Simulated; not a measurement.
# CsPbF3 in Imma, a phase reached by a soft mode: following an unstable mode, part 2 of 2

Wanted: the energy along a soft mode of CsPbF3 in Imma, a phase reached by a soft mode and the structure at the end.

DFT PBEsol, scalar-relativistic, plane waves, PAW; PAW set soft_1.

So far. Step 4 (The mode frozen in, largest atomic shift 0.14 Å): The run ends at a pressure of -0.03 GPa, with forces up to 0.0074 eV/Å.

### Step 5. Energy along the mode, all amplitudes (two of the runs are shown above)

An imaginary frequency means negative curvature, so the energy should fall and then rise again as anharmonic terms take over.

This step gave:

- depth at the lowest point sampled: 0.059 meV/atom
- largest atomic shift at that point: 0.14 Å

Table of energy from the parent by largest atomic shift:

| largest atomic shift (Å) | energy from the parent (meV/atom) |
| --- | --- |
| 0.000 | 0 |
| 0.040 | -0.011 |
| 0.080 | -0.038 |
| 0.140 | -0.059 |
| 0.220 | 0.167 |
| 0.320 | 1.55 |
| 0.450 | 7.29 |

Displacement at unit largest shift by atom:

| atom | x (Å) | y (Å) | z (Å) | size |
| --- | --- | --- | --- | --- |
| Cs1 | 0.15 | 0.00 | 0.00 | 0.15 |
| Cs2 | 0.15 | 0.00 | 0.00 | 0.15 |
| Pb3 | 0.00 | 0.00 | 0.00 | 0.00 |
| Pb4 | 0.00 | 0.00 | 0.00 | 0.00 |
| F5 | -0.02 | 0.00 | 0.41 | 0.41 |
| F6 | -0.02 | 0.00 | 0.41 | 0.41 |
| F7 | -0.02 | 0.00 | -0.41 | 0.41 |
| F8 | -0.02 | 0.00 | -0.41 | 0.41 |
| F9 | -1.00 | 0.00 | 0.00 | 1.00 |
| F10 | -1.00 | 0.00 | 0.00 | 1.00 |

The lowest of the steps tried is at 0.14 Å, 0.059 meV/atom below the parent; the bottom of the well need not coincide with a step.

### Step 6. Relaxing from the distorted cell

Starting from the lowest point found, all atoms and the cell are let go, so that strain and other modes of the same symmetry can join in.

input.yaml

```yaml
crystal:
  lattice:
    - [-3.370643955, 4.7621347437, 3.4125662254]
    - [3.370643955, -4.7621347437, 3.4125662254]
    - [3.370643955, 4.7621347437, -3.4125662254]
  atoms:
    - { symbol: Cs, position: [0.2421758253, 0.4953527247, 0.7531768994] }
    - { symbol: Cs, position: [0.7578241747, 0.5110010742, 0.2531768994] }
    - { symbol: Pb, position: [0.0, -7.34028e-05, -7.34028e-05] }
    - { symbol: Pb, position: [0.5, -7.34028e-05, 0.4999265972] }
    - { symbol: F, position: [0.2184157015, 0.5079900198, 0.2097694157] }
    - { symbol: F, position: [0.7982206041, 0.5079900198, 0.7895743183] }
    - { symbol: F, position: [0.7815842985, -0.0086462858, 0.2895743183] }
    - { symbol: F, position: [0.2017793959, -0.0086462858, 0.7097694157] }
    - { symbol: F, position: [0.320993263, 0.050225718, 0.229232455] }
    - { symbol: F, position: [0.679006737, 0.908239192, 0.729232455] }
kpoints:
  mp_grid: { grid: [6, 6, 6] }
hamiltonian:
  xc: pbesol
  pseudopotentials: { kind: paw, paw: { folder: soft_1 }, xc_functional: pbe }
scf:
  occupations: { method: fixed }
output:
  forces: true
  stress: true
  eigenvalues: true
relax:
  adjacent_minimum: "off"
  f_tol: 0.002
  max_steps: 120
  cell: { stress_tol: 0.03 }
```

Started as:

```console
dft run input.yaml --threads 4 --pin off --max-ram 10240MiB --backend cpu --events-out ev --progress --plain --runs-dir out
```

Numbers of over 12 decimals in the logs are rounded to 6 here.

The program printed:

```text
[...]
Crystal: 10 atoms, lattice volume = 219.107 Å³
Basis set: ecut = 420 eV, 4291 PW (Γ), exchange–correlation on 96×96×96 points (8 copies of the dense FFT grid, shifted against one another)
Bands: 54, of which v1, the nominal top of the filled ones, is band 44 counted from 1 (43 counted from 0)
Symmetry: 4 space group operations
[...]
k-points: 46 of 216 (time reversal used)
[...]
SCF iter   1: F=—  HF=-39504.572096 eV  |F-HF|=—  |Δ(HF+E_count)|=         —  Δρ=1.25e-1  dr2=2.88e1  ethr=3.10e-3  ⟨swp⟩=5.3  Hψ=9553  notcnv=0  defer=319
[...]
SCF iter  10: F=-39496.988675 eV  HF=-39496.988675 eV  |F-HF|=1.28e-8  |Δ(HF+E_count)|=   3.74e-7  Δρ=1.75e-6  dr2=9.77e-9  ethr=1.14e-10  ⟨swp⟩=14.6  Hψ=14390  notcnv=0
SCF 1 converged in 10 iterations: F = -39496.988675 eV  dr2 = 9.77e-9
[...]
relax step   1: F+E_penalty+E_count = -39496.98867548 eV  Δ(F+E_penalty+E_count) = +0.000e0 eV  max|allowed force component| = 6.163e-3 eV/Å  Δτ_max = 0.0000 Å  P = -0.028 GPa  Ω = 219.107 Å³  (10 SCF iters, dr2 threshold 1.00e-7 eV, accepted)
Crystal: 10 atoms, lattice volume = 218.920 Å³
Basis set: ecut = 420 eV, 4311 PW (Γ), exchange–correlation on 96×96×96 points (8 copies of the dense FFT grid, shifted against one another)
[...]
iter 1 solved again at ethr=6.27e-7 eV; its pass at ethr=3.10e-3 eV (dr2=5.52e-4 eV) is discarded
[...]
SCF iter   6: F=-39496.989252 eV  HF=-39496.989252 eV  |F-HF|=4.28e-9  |Δ(HF+E_count)|=   1.81e-7  Δρ=3.56e-6  dr2=2.18e-8  ethr=6.27e-11  ⟨swp⟩=11.8  Hψ=13266  notcnv=0
SCF 2 converged in 6 iterations: F = -39496.989252 eV  dr2 = 2.18e-8
relax step   2: F+E_penalty+E_count = -39496.98925248 eV  Δ(F+E_penalty+E_count) = -5.770e-4 eV  max|allowed force component| = 7.330e-3 eV/Å  Δτ_max = 0.0070 Å  P = +0.016 GPa  Ω = 218.920 Å³  energy of the carried Pulay correction = +2.425e-4 eV  (6 SCF iters, dr2 threshold 5.52e-8 eV, accepted)
Crystal: 10 atoms, lattice volume = 218.978 Å³
[...]
SCF iter   8: F=-39496.989219 eV  HF=-39496.989219 eV  |F-HF|=1.82e-10  |Δ(HF+E_count)|=  6.98e-10  Δρ=1.83e-7  dr2=9.47e-11  ethr=3.82e-12  ⟨swp⟩=4.0  Hψ=7552  notcnv=0
SCF 3 converged in 8 iterations: F = -39496.989219 eV  dr2 = 9.47e-11
[...]
relax step   3: F+E_penalty+E_count = -39496.98921921 eV  Δ(F+E_penalty+E_count) = +3.327e-5 eV  max|allowed force component| = 3.990e-3 eV/Å  Δτ_max = 0.0041 Å  P = -0.002 GPa  Ω = 218.978 Å³  energy of the carried Pulay correction = +1.673e-4 eV  (8 SCF iters, dr2 threshold 3.36e-9 eV, accepted)
[...]
relax step   4: F+E_penalty+E_count = -39496.98921375 eV  Δ(F+E_penalty+E_count) = +5.460e-6 eV  max|allowed force component| = 1.903e-3 eV/Å  Δτ_max = 0.0024 Å  P = -0.007 GPa  Ω = 218.998 Å³  energy of the carried Pulay correction = +1.409e-4 eV  (7 SCF iters, dr2 threshold 9.95e-10 eV, accepted)
[...]
relax step   5: F+E_penalty+E_count = -39496.98926839 eV  Δ(F+E_penalty+E_count) = -5.464e-5 eV  max|allowed force component| = 1.562e-3 eV/Å  Δτ_max = 0.0013 Å  P = +0.002 GPa  Ω = 218.964 Å³  energy of the carried Pulay correction = +1.851e-4 eV  (8 SCF iters, accepted)
[...]
relax step   6: F+E_penalty+E_count = -39496.98930991 eV  Δ(F+E_penalty+E_count) = -4.151e-5 eV  max|allowed force component| = 1.335e-3 eV/Å  Δτ_max = 0.0051 Å  P = +0.006 GPa  Ω = 218.952 Å³  energy of the carried Pulay correction = +2.012e-4 eV  (9 SCF iters, accepted)
[...]
relax step   7: F+E_penalty+E_count = -39496.98934325 eV  Δ(F+E_penalty+E_count) = -3.335e-5 eV  max|allowed force component| = 1.786e-3 eV/Å  Δτ_max = 0.0057 Å  P = +0.007 GPa  Ω = 218.941 Å³  energy of the carried Pulay correction = +2.154e-4 eV  (9 SCF iters, accepted)
[...]
SCF iter   4: F=-39496.989221 eV  HF=-39496.989221 eV  |F-HF|=5.09e-11  |Δ(HF+E_count)|=   1.47e-9  Δρ=1.94e-7  dr2=2.20e-11  ethr=1.00e-12  ⟨swp⟩=14.6  Hψ=17455  notcnv=0
SCF 8 converged in 4 iterations: F = -39496.989221 eV  dr2 = 2.20e-11
relax step   8: F+E_penalty+E_count = -39496.98922088 eV  Δ(F+E_penalty+E_count) = +1.224e-4 eV  max|allowed force component| = 1.797e-3 eV/Å  Δτ_max = 0.0000 Å  P = +0.006 GPa  Ω = 218.941 Å³  stress off target by 1.79e-2 GPa  SCF on the basis re-selected at this cell (its energy is not comparable with the rows above)  (4 SCF iters)
basis re-selected at this cell: Δ(F+E_penalty+E_count) = +1.224e-4 eV, ΔP = -0.002 GPa vs the last step (what re-selecting the basis moved, of the pressure what is left beyond the Pulay correction that the steps carried, after the strain that the cell walked since its last selection, with what the two solves' SCF thresholds leave and, on support functions, any second-order correction that the steps lacked; it is no m [...]
SCF converged after 4 iterations
Free energy (F): -39496.989221 eV
[...]
Internal energy: -39496.989221 eV  (E = F + TS)
E sigma→0 (E₀):  -39496.989221 eV
Fermi energy:    5.326437 eV
[...]
--- Forces (eV/Å), atoms counted from 1 ---
  atom   1  Cs    -0.00095650    -0.00000000    -0.00063513
  atom   2  Cs    -0.00095650     0.00000000     0.00063513
  atom   3  Pb    -0.00179723     0.00000000     0.00000000
  atom   4  Pb    -0.00179723     0.00000000    -0.00000000
  atom   5  F      0.00148576    -0.00046673     0.00138477
  atom   6  F      0.00148576     0.00046673     0.00138477
  atom   7  F      0.00148576     0.00046673    -0.00138477
  atom   8  F      0.00148576    -0.00046673    -0.00138477
  atom   9  F     -0.00021772     0.00000000     0.00091991
  atom  10  F     -0.00021772    -0.00000000    -0.00091991
  max |Σ_I F_I| component: 1.38e-7 eV/Å
--- Stress (GPa, compression-positive) ---
        0.012668       0.000000       0.000000
        0.000000      -0.013453      -0.000000
        0.000000      -0.000000       0.017850
  P = ⅓ Tr σ = 0.0057 GPa (0.057 kbar)
--- Band table (eV; the first three rows and the last of 46) ---
  k-point 0: bands = [... 40 lower, 2.2397, 2.2688, 2.4171, 5.3264, 8.2926, 8.3914, 8.4531, 10.3118, ... 6 higher]
  k-point 1: bands = [... 40 lower, 2.2242, 2.2563, 2.4963, 5.0343, 8.5283, 8.6716, 8.7339, 10.2309, ... 6 higher]
  k-point 2: bands = [... 40 lower, 2.2166, 2.2419, 2.8252, 4.3527, 9.0903, 9.2346, 9.4806, 10.0871, ... 6 higher]
  k-point 45: bands = [... 40 lower, 2.2127, 2.2989, 3.4993, 4.5354, 8.6955, 9.1861, 9.2159, 10.8069, ... 6 higher]
--- Relaxed structure (7 steps of the walk, 7 accepted, 1 SCFs on fresh bases) ---
  F+E_penalty+E_count = -39496.98922088 eV   max|allowed force component| = 1.797e-3 eV/Å   (the final SCF, on the basis selected at the relaxed cell)
  cell:  # Å, volume = 218.9412 Å³
    - [-3.370431, 4.749563, 3.419231]
    - [3.370431, -4.749563, 3.419231]
    - [3.370431, 4.749563, -3.419231]
  atoms:
    - { symbol: Cs, position: [0.243423, 0.498178, 0.754755] }
    - { symbol: Cs, position: [0.756577, 0.511332, 0.254755] }
    - { symbol: Pb, position: [0, 0.000302065, 0.000302065] }
    - { symbol: Pb, position: [0.500000, 0.000302065, 0.500302] }
    - { symbol: F, position: [0.220177, 0.508900, 0.210667] }
    - { symbol: F, position: [0.798233, 0.508900, 0.788723] }
    - { symbol: F, position: [0.779823, -0.00950952, 0.288723] }
    - { symbol: F, position: [0.201767, -0.00950952, 0.710667] }
    - { symbol: F, position: [0.320828, 0.048060, 0.227232] }
    - { symbol: F, position: [0.679172, 0.906404, 0.727232] }
```

Elapsed: 99 s, on 4 threads of Arm Neoverse V2, shared host; peak memory 0.85 GiB; 6.5 min of CPU time.

The steps of the relaxation:

| step | energy less that of the first step (eV) | largest force component (eV/Å) | pressure (GPa) | volume (Å³) |
| --- | --- | --- | --- | --- |
| 1 | 0.0000 | 0.0062 | -0.03 | 219.11 |
| 2 | -0.0006 | 0.0073 | 0.02 | 218.92 |
| 3 | -0.0005 | 0.0040 | 0.00 | 218.98 |
| 4 | -0.0005 | 0.0019 | -0.01 | 219.00 |
| 5 | -0.0006 | 0.0016 | 0.00 | 218.96 |
| 6 | -0.0006 | 0.0013 | 0.01 | 218.95 |
| 7 | -0.0007 | 0.0018 | 0.01 | 218.94 |
| 8* | -0.0005 | 0.0018 | 0.01 | 218.94 |

Relaxation steps marked * repeat the geometry before them on a plane-wave basis chosen anew for their cell, so energy and pressure can jump there.

The run keeps the 4 symmetry operations that it works with, so distortions that break them were not tested.

| conventional cell, symmetrised | before | after | change |
| --- | --- | --- | --- |
| a (Å) | 9.524 | 9.499 | -0.3 % |
| b (Å) | 6.825 | 6.838 | +0.2 % |
| c (Å) | 6.741 | 6.741 | -0.0 % |
| volume (Å³/atom) | 21.91 | 21.89 | -0.1 % |

The atoms that moved most (Å, as changes of fractional coordinates times the final cell):

| atom | dx | dy | dz | length |
| --- | --- | --- | --- | --- |
| Cs2 | 0.011 | 0.000 | -0.009 | 0.014 |
| Cs1 | 0.011 | 0.000 | 0.009 | 0.014 |
| F9 | -0.013 | 0.000 | -0.001 | 0.014 |
| F10 | -0.013 | 0.000 | 0.001 | 0.014 |
| F6 | 0.000 | -0.008 | 0.006 | 0.010 |
| F7 | 0.000 | -0.008 | -0.006 | 0.010 |
| F8 | 0.000 | 0.008 | -0.006 | 0.010 |
| F5 | 0.000 | 0.008 | 0.006 | 0.010 |

This step gave:

```yaml
pressure: 0.005688 GPa
gap_on_the_k_mesh: 2.966 eV
volume_per_atom: 21.89 Å³
```

The distorted start has space group Ima2; the relaxation ends in Ima2.

### Step 7. The new phase in its own primitive cell

The relaxed structure is symmetrised, reduced to its primitive cell and relaxed tightly, as its phonons need.

input.yaml

```yaml
crystal:
  lattice:
    - [-4.7495632283, 3.4192306017, 3.3704313868]
    - [4.7495632283, -3.4192306017, 3.3704313868]
    - [4.7495632283, 3.4192306017, -3.3704313868]
  atoms:
    - { symbol: Cs, position: [0.4981782957, 0.7547552242, 0.2434230715] }
    - { symbol: Cs, position: [0.5113321528, 0.2547552242, 0.7565769285] }
    - { symbol: Pb, position: [0.0003020649, 0.0003020649, 0.0] }
    - { symbol: Pb, position: [0.0003020649, 0.5003020649, 0.5] }
    - { symbol: F, position: [0.5088998421, 0.2106673214, 0.2201768452] }
    - { symbol: F, position: [0.5088998421, 0.7887229969, 0.7982325207] }
    - { symbol: F, position: [0.9904904762, 0.2887229969, 0.7798231548] }
    - { symbol: F, position: [0.9904904762, 0.7106673214, 0.2017674793] }
    - { symbol: F, position: [0.0480599378, 0.2272320782, 0.3208278595] }
    - { symbol: F, position: [0.9064042187, 0.7272320782, 0.6791721405] }
kpoints:
  mp_grid: { grid: [6, 6, 6] }
hamiltonian:
  xc: pbesol
  pseudopotentials: { kind: paw, paw: { folder: soft_1 }, xc_functional: pbe }
scf:
  occupations: { method: fixed }
output:
  forces: true
  stress: true
  eigenvalues: true
relax:
  adjacent_minimum: "off"
  f_tol: 0.001
  max_steps: 60
  cell: { stress_tol: 0.01 }
```

The program printed:

```text
[...]
Crystal: 10 atoms, lattice volume = 218.941 Å³
Basis set: ecut = 420 eV, 4311 PW (Γ), exchange–correlation on 96×96×96 points (8 copies of the dense FFT grid, shifted against one another)
Bands: 54, of which v1, the nominal top of the filled ones, is band 44 counted from 1 (43 counted from 0)
Symmetry: 4 space group operations
[...]
k-points: 46 of 216 (time reversal used)
[...]
- { symbol: Pb, position: [0.000617355, 0.000617355, 0] }
    - { symbol: Pb, position: [0.000617355, 0.500617, 0.500000] }
    - { symbol: F, position: [0.510332, 0.211002, 0.221312] }
    - { symbol: F, position: [0.510332, 0.789020, 0.799330] }
    - { symbol: F, position: [0.989690, 0.289020, 0.778688] }
    - { symbol: F, position: [0.989690, 0.711002, 0.200670] }
    - { symbol: F, position: [0.047256, 0.226014, 0.321242] }
    - { symbol: F, position: [0.904771, 0.726014, 0.678758] }
[key lines of the parts left out:]
SCF converged after 5 iterations
Free energy (F): -39496.989230 eV
Fermi energy:    5.311936 eV
P = ⅓ Tr σ = -0.0006 GPa (-0.006 kbar)
```

The job ended after 1.9 min (4 threads; peak memory 0.85 GiB).

Step by step:

| step | energy less that of the first step (eV) | largest force component (eV/Å) | pressure (GPa) | volume (Å³) |
| --- | --- | --- | --- | --- |
| 1 | 0.0000 | 0.0018 | 0.01 | 218.94 |
| 2 | 0.0000 | 0.0035 | -0.01 | 218.97 |
| 3 | 0.0000 | 0.0018 | 0.00 | 218.95 |
| 4 | 0.0000 | 0.0008 | 0.00 | 218.93 |
| 5 | 0.0000 | 0.0010 | 0.00 | 218.94 |
| 6 | -0.0001 | 0.0011 | 0.00 | 218.92 |
| 7 | -0.0001 | 0.0009 | 0.00 | 218.92 |
| 8 | -0.0001 | 0.0007 | 0.00 | 218.92 |
| 9* | 0.0000 | 0.0007 | 0.00 | 218.92 |

Relaxation steps marked * repeat the geometry before them on a plane-wave basis chosen anew for their cell, so energy and pressure can jump there.

The run keeps the 4 symmetry operations that it works with, so distortions that break them were not tested.

| conventional cell, symmetrised | before | after | change |
| --- | --- | --- | --- |
| a (Å) | 9.499 | 9.491 | -0.1 % |
| b (Å) | 6.838 | 6.844 | +0.1 % |
| c (Å) | 6.741 | 6.740 | -0.0 % |
| volume (Å³/atom) | 21.89 | 21.89 | -0.0 % |

Final coordinates:

```cif
data_structure
_symmetry_space_group_name_H-M 'P 1'
_symmetry_Int_Tables_number 1
_cell_length_a 6.7520
_cell_length_b 6.7520
_cell_length_c 6.7520
_cell_angle_alpha 90.687
_cell_angle_beta 119.095
_cell_angle_gamma 120.116
_cell_volume 218.92
loop_
_atom_site_label
_atom_site_type_symbol
_atom_site_fract_x
_atom_site_fract_y
_atom_site_fract_z
_atom_site_occupancy
Cs1 Cs 0.49863 0.75503 0.24360 1
Cs2 Cs 0.51142 0.25503 0.75640 1
Pb3 Pb 0.00062 0.00062 0.00000 1
Pb4 Pb 0.00062 0.50062 0.50000 1
F5 F 0.51033 0.21100 0.22131 1
F6 F 0.51033 0.78902 0.79933 1
F7 F 0.98969 0.28902 0.77869 1
F8 F 0.98969 0.71100 0.20067 1
F9 F 0.04726 0.22601 0.32124 1
F10 F 0.90477 0.72601 0.67876 1
```

Numbers from this step:

```
pressure           : -6.25e-4 GPa
gap on the k-mesh  : 2.992 eV
direct gap on mesh : 2.992 eV
```

The largest force component left is 0.68 meV/Å and the pressure is -0.001 GPa, within the tolerances set. The cell now holds 21.89 Å³/atom.

### Step 8. The phases reached

The phases reached along the modes that were followed are set side by side.

Energies are those of the first relaxation, on the mesh of the frozen mode; space group, volume and gap are those of the last relaxation. Phases, by row:

| mode frozen in | space group | energy from parent (meV/atom) | volume (Å³/atom) | gap on mesh (eV) | lowest zone-centre optical mode (cm⁻¹) | largest shift (Å) |
| --- | --- | --- | --- | --- | --- | --- |
| parent | Imma | 0 | 21.91 | 2.83 | – | – |
| q = (0, 0, 0), 27i cm⁻¹ | Ima2 | -0.11 | 21.89 | 2.992 | – | 0.129 |

### Step 9. Results

```yaml
unstable_mode_of_the_parent: q = (0, 0, 0), 27i cm⁻¹
depth_at_the_lowest_point_sampled: 0.059 meV/atom
largest_atomic_shift_at_that_point: 0.14 Å
space_group_reached_within_0p01_a: Ima2
energy_gained_over_the_parent_first_relaxation_on_the_mesh_of_the_frozen_mode: 0.113 meV/atom
volume_per_atom_phase_reached: 21.9 Å³
gap_on_the_k_mesh_phase_reached: 2.99 eV
```

What this shows: Along this mode the structure falls into Ima2, 0.113 meV/atom below the parent. At the parent's cell the well is 0.059 meV/atom deep on the steps tried, with its lowest point at a shift of 0.14 Å. Relaxing atoms and cell changes the gain by +0.05 meV/atom against the lowest step (energies at zero smearing). The modes of the phase reached were not computed on this path. How so shallow a well moves with the k mesh was not tested. Each path keeps the symmetry of its pattern, so a lower phase may lie along a pattern not tried. Spin-orbit coupling is left out, which can matter for the heavy elements here. The PAW files were made for PBE and serve the other functionals too.

[Logs are printed without paths, hosts, clocks, repeated set-up lines and the standing remarks that a program may print on its own settings, such as how far it seeks lower states.]

[Hosts, paths, dates, database ids (printed as entryN), source tags and the programs' standing remarks are cut or masked in the printed files.]
